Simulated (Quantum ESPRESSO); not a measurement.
# Magnetic state of NaNiO2 from several starts

A self-consistent run ends on one state, which hangs on the start. Several orders of NaNiO2 are started in Quantum ESPRESSO and their energies compared.

Program: Quantum ESPRESSO 7.5. Level of theory: LDA with U = 6 eV on Ni d (ortho-atomic projectors); plane waves with GBRV 1.5 LDA potentials, no spin-orbit coupling. Results are calculated unless marked as measured.

Experimental background.

For NaNiO2, monoclinic Jahn-Teller distorted layered structure (30 g polycrystalline, solid-state synthesis in O2), “Ordering and Spin Waves in NaNiO2 : A Stacked Quantum Ferromagnet” (2004, arxiv:cond-mat/0409727) gives, by neutron diffraction: moment (ordered moment per Ni, approximate) about 1 μB [only stated as consistent with modelling of very weak magnetic Bragg peaks; no refined …].

## 1. Starting point

Symmetry: C2/m, No. 12, monoclinic system. Conventional cell: a = 5.330 Å, b = 2.860 Å, c = 5.590 Å, α = 90.00°, β = 110.50°, γ = 90.00°. Na has 6 O at 2.29 to 2.34 Å nearest. Nearest to Ni lie 6 O at 1.95 to 2.17 Å. Nearest to O lie 3 Ni at 1.95 to 2.17 Å and 3 Na at 2.29 to 2.34 Å. Farther neighbours and most contacts between anions are not listed.

The cell comes from the Crystallography Open Database.

## 2. Run 1 (ferro +)

The signs are those of the starting moments on the seeded atoms, the atoms that are given a moment.

pw.in

```
&CONTROL
  calculation = 'scf'
  prefix = 'pwscf'
  outdir = './tmp'
  pseudo_dir = './pseudo'
  disk_io = 'nowf'
/
&SYSTEM
  ibrav = 0
  nat = 4
  ntyp = 3
  ecutwfc = 40
  ecutrho = 280
  nbnd = 29
  occupations = 'smearing'
  smearing = 'fd'
  degauss = 0.00367493
  nspin = 2
  starting_magnetization(1) = 0
  starting_magnetization(2) = 0.1111
  starting_magnetization(3) = 0
/
&ELECTRONS
  conv_thr = 8d-09
  electron_maxstep = 150
  mixing_beta = 0.3
/
ATOMIC_SPECIES
Na     22.9898 na_lda_v1.5.uspp.F.UPF
Ni     58.6934 ni_lda_v1.4.uspp.F.UPF
O      15.9990 o_lda_v1.2.uspp.F.UPF
CELL_PARAMETERS angstrom
   2.6650000000   -1.4300000000    0.0000000000
   2.6650000000    1.4300000000    0.0000000000
  -1.9576592612    0.0000000000    5.2359975379
ATOMIC_POSITIONS crystal
Na      0.5000000000    0.5000000000    0.5000000000
Ni      0.0000000000    0.0000000000    0.0000000000
O       0.2780000000    0.2780000000    0.7950000000
O       0.7220000000    0.7220000000    0.2050000000
K_POINTS automatic
8 8 4 0 0 0
HUBBARD {ortho-atomic}
U Ni-3d 6.0000
```

The run is started by

```bash
$ OMP_NUM_THREADS=1 mpirun -n 4 pw.x -nk 4 -in pw.in > pw.out
```

Log:

```text
Program PWSCF v.7.5 starts

     Message from routine setup:
     using ibrav=0 with symmetry is DISCOURAGED, use correct ibrav instead

     K-points division:     npool     =       4
     Subspace diagonalization in iterative solution of the eigenvalue problem:

     G-vector sticks info
     --------------------
     sticks:   dense  smooth     PW     G-vecs:    dense   smooth      PW
     Sum         613     343    117                21345     9199    1841

     Using Slab Decomposition

     bravais-lattice index     =            0
     lattice parameter (alat)  =       5.7153  a.u.
     unit-cell volume          =     269.3142 (a.u.)^3
     number of atoms/cell      =            4
     number of atomic types    =            3
     number of electrons       =        39.00
     number of Kohn-Sham states=           29
     kinetic-energy cutoff     =      40.0000  Ry
     charge density cutoff     =     280.0000  Ry
     scf convergence threshold =      8.0E-09
     mixing beta               =       0.3000
     number of iterations used =            8  plain     mixing
     Exchange-correlation= SLA  PZ   NOGX NOGC
                           (   1   1   0   0   0   0   0)
     Hubbard projectors: ortho-atomic
     Hubbard parameters of DFT+U (Dudarev formulation) in eV:
     U(Ni-3d) =  6.0000

     Internal variables: lda_plus_u =T, lda_plus_u_kind = 0

     Internal variables: orbital_resolved =F, hub_pot_fix =F, apply_U = F

     celldm(1)=   5.715328  celldm(2)=   0.000000  celldm(3)=   0.000000
     celldm(4)=   0.000000  celldm(5)=   0.000000  celldm(6)=   0.000000

     crystal axes: (cart. coord. in units of alat)
               a(1) = (   0.881160  -0.472818   0.000000 )
               a(2) = (   0.881160   0.472818   0.000000 )
               a(3) = (  -0.647284   0.000000   1.731239 )

     reciprocal axes: (cart. coord. in units 2 pi/alat)
               b(1) = (  0.567434 -1.057490  0.212155 )
               b(2) = (  0.567434  1.057490  0.212155 )
               b(3) = ( -0.000000  0.000000  0.577621 )

     PseudoPot. # 1 for Na read from file:
     na_lda_v1.5.uspp.F.UPF
     Pseudo is Ultrasoft, Zval =  9.0
     Generated by new atomic code, or converted to UPF format
     Using radial grid of  819 points,  5 beta functions with:
                l(1) =   0
                l(2) =   0
                l(3) =   1
                l(4) =   1
                l(5) =   2
     Q(r) pseudized with  8 coefficients,  rinner =    1.250   1.250   1.250
                                                       1.250   1.250

     PseudoPot. # 2 for Ni read from file:
     ni_lda_v1.4.uspp.F.UPF
     Pseudo is Ultrasoft + core correction, Zval = 18.0
     Generated by new atomic code, or converted to UPF format
     Using radial grid of  865 points,  6 beta functions with:
                l(1) =   0
                l(2) =   0
                l(3) =   1
                l(4) =   1
                l(5) =   2
                l(6) =   2
     Q(r) pseudized with 10 coefficients,  rinner =    0.980   0.980   0.980
                                                       0.980   0.980

     PseudoPot. # 3 for O  read from file:
     o_lda_v1.2.uspp.F.UPF
     Pseudo is Ultrasoft + core correction, Zval =  6.0
     Generated by new atomic code, or converted to UPF format
     Using radial grid of  737 points,  5 beta functions with:
                l(1) =   0
                l(2) =   0
                l(3) =   1
                l(4) =   1
                l(5) =   2
     Q(r) pseudized with  8 coefficients,  rinner =    0.900   0.900   0.900
                                                       0.900   0.900

     atomic species   valence    mass     pseudopotential
     Na                9.00    22.98980     Na( 1.00)
     Ni               18.00    58.69340     Ni( 1.00)
     O                 6.00    15.99900     O ( 1.00)

     Starting magnetic structure
     atomic species   magnetization
     Na              0.000
     Ni              0.111
     O               0.000

      4 Sym. Ops., with inversion, found

   Cartesian axes

     site n.     atom                  positions (alat units)
         1        Na     tau(   1) = (   0.5575183   0.0000000   0.8656197  )
         2        Ni     tau(   2) = (   0.0000000   0.0000000   0.0000000  )
         3        O      tau(   3) = (  -0.0246656  -0.0000000   1.3763353  )
         4        O      tau(   4) = (   1.1397022  -0.0000000   0.3549041  )

     number of k points=    78  Fermi-Dirac smearing, width (Ry)=  0.0037
                       cart. coord. in units 2pi/alat
        k(    1) = (   0.0000000   0.0000000   0.0000000), wk =   0.0039062
        k(    2) = (   0.0000000   0.0000000   0.1444052), wk =   0.0078125
        k(    3) = (   0.0000000   0.0000000  -0.2888104), wk =   0.0039062
        k(    4) = (   0.0709292   0.1321863   0.0265193), wk =   0.0156250
        k(    5) = (   0.0709292   0.1321863   0.1709246), wk =   0.0156250
        [... 73 further k-points ...]

     Dense  grid:    21345 G-vectors     FFT dimensions: (  32,  32,  60)

     Smooth grid:     9199 G-vectors     FFT dimensions: (  24,  24,  45)

     Check: negative core charge=   -0.000009
     Generating pointlists ...
     new r_m :   0.3125 (alat units)  1.7858 (a.u.) for type    1
     new r_m :   0.2662 (alat units)  1.5212 (a.u.) for type    2
     new r_m :   0.2662 (alat units)  1.5212 (a.u.) for type    3

     Initial potential from superposition of free atoms

     starting charge      36.9945, renormalised to      39.0000

     STARTING HUBBARD OCCUPATIONS:

     =================== HUBBARD OCCUPATIONS ===================
     ------------------------ ATOM    2 ------------------------
     Tr[ns(  2)] (up, down, total) =   5.00000  3.00000  8.00000
     Atomic magnetic moment for atom   2 =   2.00000
     [... lines left out ...]
     Number of occupied Hubbard levels =    8.0000

     Atomic wfc used for Hubbard projectors are orthogonalized

     Starting wfcs are   26 randomized atomic wfcs +    3 random wfcs

     Self-consistent Calculation

     iteration #  1     ecut=    40.00 Ry     beta= 0.30
     Davidson diagonalization with overlap
     ethr =  1.00E-02,  avg # of iterations =  5.4

     =================== HUBBARD OCCUPATIONS ===================
     ------------------------ ATOM    2 ------------------------
     Tr[ns(  2)] (up, down, total) =   4.61105  1.44355  6.05460
     Atomic magnetic moment for atom   2 =   3.16750
     [... lines left out ...]
     Number of occupied Hubbard levels =    6.0546

     total energy              =    -499.93817547 Ry
     estimated scf accuracy    <      10.84968100 Ry

     total magnetization       =     3.26 Bohr mag/cell
     absolute magnetization    =     3.34 Bohr mag/cell

     iteration #  2     ecut=    40.00 Ry     beta= 0.30
     Davidson diagonalization with overlap
     ethr =  1.00E-02,  avg # of iterations =  2.6

     total energy              =    -501.82307238 Ry
     estimated scf accuracy    <       7.11353903 Ry

     total magnetization       =     0.87 Bohr mag/cell
     absolute magnetization    =     0.89 Bohr mag/cell

     iteration #  3     ecut=    40.00 Ry     beta= 0.30
     Davidson diagonalization with overlap
     ethr =  1.00E-02,  avg # of iterations =  1.9

     total energy              =    -502.57954170 Ry
     estimated scf accuracy    <       0.68927019 Ry

     total magnetization       =     2.92 Bohr mag/cell
     absolute magnetization    =     2.93 Bohr mag/cell

     [... further iterations left out ...]

     iteration # 17     ecut=    40.00 Ry     beta= 0.30
     Davidson diagonalization with overlap
     ethr =  1.64E-09,  avg # of iterations =  1.5

     total energy              =    -502.76895916 Ry
     estimated scf accuracy    <       0.00000030 Ry

     total magnetization       =     1.00 Bohr mag/cell
     absolute magnetization    =     1.30 Bohr mag/cell

     iteration # 18     ecut=    40.00 Ry     beta= 0.30
     Davidson diagonalization with overlap
     ethr =  7.68E-10,  avg # of iterations =  1.5

     total energy              =    -502.76895947 Ry
     estimated scf accuracy    <       0.00000006 Ry

     total magnetization       =     1.00 Bohr mag/cell
     absolute magnetization    =     1.30 Bohr mag/cell

     iteration # 19     ecut=    40.00 Ry     beta= 0.30
     Davidson diagonalization with overlap
     ethr =  1.43E-10,  avg # of iterations =  1.6

     total energy              =    -502.76895960 Ry
     estimated scf accuracy    <       0.00000001 Ry

     total magnetization       =     1.00 Bohr mag/cell
     absolute magnetization    =     1.29 Bohr mag/cell

     iteration # 20     ecut=    40.00 Ry     beta= 0.30
     Davidson diagonalization with overlap
     ethr =  3.40E-11,  avg # of iterations =  1.2

     Magnetic moment per site  (integrated on atomic sphere of radius R)
     atom   1 (R=0.312)  charge=  7.9746  magn=  0.0015
     atom   2 (R=0.266)  charge= 15.2780  magn=  1.0283
     atom   3 (R=0.266)  charge=  5.2889  magn= -0.0295
     atom   4 (R=0.266)  charge=  5.2889  magn= -0.0295

     End of self-consistent calculation

     =================== HUBBARD OCCUPATIONS ===================
     ------------------------ ATOM    2 ------------------------
     Tr[ns(  2)] (up, down, total) =   4.62562  3.57256  8.19818
     Atomic magnetic moment for atom   2 =   1.05306
     [... lines left out ...]
     Number of occupied Hubbard levels =    8.1982

     Number of k-points >= 100: set verbosity='high' to print the bands.

     the Fermi energy is     8.3851 ev

!    total energy              =    -502.76895961 Ry
     estimated scf accuracy    <          3.2E-09 Ry
     smearing contrib. (-TS)   =      -0.00010093 Ry
     internal energy E=F+TS    =    -502.76885868 Ry

     The total energy is F=E-TS. E is the sum of the following terms:
     one-electron contribution =    -345.68378646 Ry
     hartree contribution      =     190.94510580 Ry
     xc contribution           =     -63.31290031 Ry
     ewald contribution        =    -284.86759724 Ry
     Hubbard energy            =       0.15031952 Ry

     total magnetization       =     1.00 Bohr mag/cell
     absolute magnetization    =     1.29 Bohr mag/cell

     convergence has been achieved in  20 iterations

=------------------------------------------------------------------------------=
   JOB DONE.
=------------------------------------------------------------------------------=
```

Wall time 30 s (4 MPI ranks of Intel Xeon Platinum 8488C (Sapphire Rapids), shared host); peak memory 0.44 GiB; 2 min of CPU time.

Spin moment in the atom's sphere by atom:

```
atom  spin moment in the atom's sphere (μB)
 Na1                                   0.00
 Ni2                                   1.03
  O3                                  -0.03
  O4                                  -0.03
```

Read from the output:

```
smearing term TS       : 0.001373 eV
magnetization          : 1 μB
absolute magnetization : 1.294 μB
final state            : ferromagnetic
```

(Continued in part 2 of 2.)

[Logs and program files are shortened in this print: banners, set-up blocks, solver, clock and traceback lines can be left out without a mark of their own.]

[Logs are printed without paths, hosts, clocks, repeated set-up lines and the standing remarks that a program may print on its own settings, such as how far it seeks lower states.]

[Hosts, paths, dates, database ids (printed as entryN), source tags and the programs' standing remarks are cut or masked in the printed files.]

[Where a cell is said to come from a database of computed structures, the database is the Materials Project.]
